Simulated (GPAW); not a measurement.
# NbInO4 (P2/c): changed settings of a GW run in GPAW, part 2 of 2

What do changed inputs do to GW on NbInO4 (P2/c)?

GPAW 26.7.0; LDA and many-body steps on it, plane waves. Known limits of the many-body steps: not at the basis limit; no spin-orbit coupling; coarse k mesh.

So far. Step 2 (Base): The gap on the mesh goes from 3.24 eV to 5.31 eV, a correction of +2.07 eV. Step 5 (Fit frequency of the plasmon pole): Against G0W0 in GPAW (4×2×4 mesh, 115 bands, screening to 50 eV, Godby-Needs plasmon pole), the gap moves by −0.097 eV.

## (6) Response cutoff of 2 eV

Level of this step: G0W0 on LDA, plane waves, PAW (GPAW).

run.py reads:

```python
import json
import numpy as np
from gpaw.mpi import world
from gpaw.response.g0w0 import G0W0

gw = G0W0('full.gpw',
    filename='gw',
    kpts=[0, 3, 6, 9],
    bands=(48, 52),
    ecut=2,
    nbands=70,
    integrate_gamma='WS',
    ppa=True)
gw.calculate()
res = {mode: {k: v for k, v in r.items() if k != 'sigma_eskwn'}
       for mode, r in gw.all_results.items()}

if world.rank == 0:
    with open('result.json', 'w') as f:
        json.dump(res, f, default=lambda x: x.tolist())
```

Launch:

```
$ mpirun -n 4 gpaw python run.py
```

Numbers of over 12 decimals in the logs are rounded to 6 here.

The log of the run:

```text
Using integrator: PointIntegrator
FrequencyGridDescriptor(from 0.000+0.000j to 0.000+27.211j eV, 2 points)
Nonperiodic BCs:  [False False False]
Using integrator: PointIntegrator
FrequencyGridDescriptor(from 0.000+0.000j to 0.000+27.211j eV, 2 points)
Nonperiodic BCs:  [False False False]
  ___  _ _ _
 |   || | | |
 | | || | | |
 |__ ||_____|
 |___|

BZ k-points: Symmetries present (total): 2

  [... matrices ...]
32 k-points: 4 x 2 x 4 Monkhorst-Pack grid + [1/8,1/4,1/8]
20 k-points in the irreducible part of the Brillouin zone
       k-points in crystal coordinates                weights
   0:     0.00000000    0.00000000    0.00000000          1/32
   1:     0.00000000    0.00000000    0.25000000          2/32
   2:     0.00000000    0.00000000    0.50000000          1/32
[...]
9:     0.25000000    0.00000000    0.50000000          2/32
          ...
  19:     0.50000000    0.50000000    0.50000000          1/32

Distributing spins, k-points and bands (1 x 4 x 4) over 4 processes
Number of blocks: 1

Quasi particle states:
k-points (IBZ indices): [0, 3, 6, 9]
Band range: (48, 52)
  [... matrices ...]
Computational parameters:
Plane wave cut-off: 2 eV
Number of bands: 70
Coulomb cutoff: None
Broadening: 0.1 eV

fxc modes: GW
Kernel: RPA
Using Godby-Needs plasmon-pole approximation:
  Fitting energy: i*E0, E0 = 1.000 Hartree
Summing all q:

Calculating screened Coulomb potential
No Coulomb truncation
FrequencyGridDescriptor(from 0.000+0.000j to 0.000+27.211j eV, 2 points)
Removing empty qpoint cache files...

Calculating chi0 body with:
    Ground state adapter containing:
    Number of spins: 1
    Number of kpoints: 32
    Number of irreducible kpoints: 20
    Number of completely occupied states: 50
    Number of partially occupied states: 50
    Occupied states memory: 22.430419921875 M / cpu

    Linear response parametrization:
    q_c: [0.0, 0.0, 0.0]
    Number of frequency points: 2
    Planewave cutoff: 2.0
    Number of bands: 70
    Number of planewaves: 1
    Broadening (eta): 1e-06
    comm.size: 4
    kncomm.size: 4
    blockcomm.size: 1

    Memory estimate of potentially large arrays:
        chi0_wGG: 3.0517578125e-05 M / cpu
Integrating chi0 body.

Symmetries of q_c:
    Direct symmetries (Uq -> q): 2
    Indirect symmetries (TUq -> q): 0
In total 2 allowed symmetries.

  [... matrices ...]
20 groups of equivalent kpoints. 37.5% reduction.

Integral kind: response function
Integrating chi0 head and wings.

Symmetries of q_c:
    Direct symmetries (Uq -> q): 2
    Indirect symmetries (TUq -> q): 0
In total 2 allowed symmetries.

  [... matrices ...]
20 groups of equivalent kpoints. 37.5% reduction.

Integral kind: response function wings

Calculating chi0 body with:
    Ground state adapter containing:
    Number of spins: 1
    Number of kpoints: 32
    Number of irreducible kpoints: 20
    Number of completely occupied states: 50
    Number of partially occupied states: 50
    Occupied states memory: 22.430419921875 M / cpu

    Linear response parametrization:
    q_c: [0.0, 0.0, 0.25]
    Number of frequency points: 2
    Planewave cutoff: 2.0
    Number of bands: 70
    Number of planewaves: 1
    Broadening (eta): 1e-06
    comm.size: 4
    kncomm.size: 4
    blockcomm.size: 1

    Memory estimate of potentially large arrays:
        chi0_wGG: 3.0517578125e-05 M / cpu
Integrating chi0 body.

Symmetries of q_c:
    Direct symmetries (Uq -> q): 1
    Indirect symmetries (TUq -> q): 0
In total 1 allowed symmetries.

  [... matrices ...]
32 groups of equivalent kpoints. 0.0% reduction.

Integral kind: response function

[... 4 further calls ...]

--- the script ended with ---
ValueError: zero-size array to reduction operation maximum which has no identity
```

It took 36 s on 4 MPI ranks of Arm Neoverse V1, shared host; peak memory 1.5 GiB.

The run stopped with an error after 36 s.

The program's words: ValueError: zero-size array to reduction operation maximum which has no identity

The fault put into this input: response cutoff of 2 eV.

## (7) Bands and relbands together

Changes to run.py since step 6:

```diff
@@ -9,6 +9,7 @@
     bands=(48, 52),
-    ecut=2,
-    nbands=70,
+    ecut=50,
+    nbands=115,
     integrate_gamma='WS',
-    ppa=True)
+    ppa=True,
+    relbands=(-1, 1))
 gw.calculate()
```

Launch:

```
$ mpirun -n 4 gpaw python run.py
```

The log of the run:

```text
Using integrator: PointIntegrator
FrequencyGridDescriptor(from 0.000+0.000j to 0.000+27.211j eV, 2 points)
Nonperiodic BCs:  [False False False]
Using integrator: PointIntegrator
FrequencyGridDescriptor(from 0.000+0.000j to 0.000+27.211j eV, 2 points)
Nonperiodic BCs:  [False False False]

--- the script ended with ---
ValueError: Use bands or relbands!
```

Wall time 12 s (4 MPI ranks); peak memory 0.66 GiB.

The run stopped with an error after 12 s.

The program's words: ValueError: Use bands or relbands!

The fault put into this input: bands and relbands together.

## (8) The runs together

Times are wall times on 4 MPI ranks of Arm Neoverse V1, shared host, good to a factor of about two.

```tsv
run	mesh	bands	screening cutoff (eV)	DFT gap (eV)	gap on the mesh (eV)	direct (eV)	time
base	4×2×4	115	50	3.239	5.307	5.506	4.3 min
fewer bands	4×2×4	70	50	3.239	5.739	5.923	1.8 min
low response cutoff	4×2×4	115	30	3.239	5.537	5.735	4.1 min
fit frequency of the plasmon pole	4×2×4	115	50	3.239	5.209	5.393	4.3 min
```

## (9) Summary of results

| Quantity | Value |
| --- | --- |
| base | 5.307 eV |
| fewer bands | 5.739 eV |
| low response cutoff | 5.537 eV |
| fit frequency of the plasmon pole | 5.209 eV |
| known limits | not at the basis limit; no spin-orbit coupling; coarse k mesh |

In words: Fewer bands: +0.433 eV against base (keys changed: nbands). Low response cutoff: +0.231 eV against base (keys changed: ecut_chi). Fit frequency of the plasmon pole: −0.097 eV against base (keys changed: E0). Bands and cutoff are finite, so the gap is not at the basis limit. The miss can reach some tenths of an eV and take either sign; the mesh is an error of its own. These stock PAW sets were not made for GW. The 4×2×4 mesh is coarse for this cell, which bears on the long-range parts of exchange and screening. The many-body steps are scalar-relativistic: spin-orbit coupling is not in them.

[Paths, hosts, dates, memory and timing lines, banners, echoed tables and standing remarks are left out of the program output.]

[Logs are printed without paths, hosts, clocks, repeated set-up lines and the standing remarks that a program may print on its own settings, such as how far it seeks lower states.]

[Runs of the session that timed out or met a known fault of the program may be left out.]

[Hosts, paths, dates, database ids (printed as entryN), source tags and the programs' standing remarks are cut or masked in the printed files.]
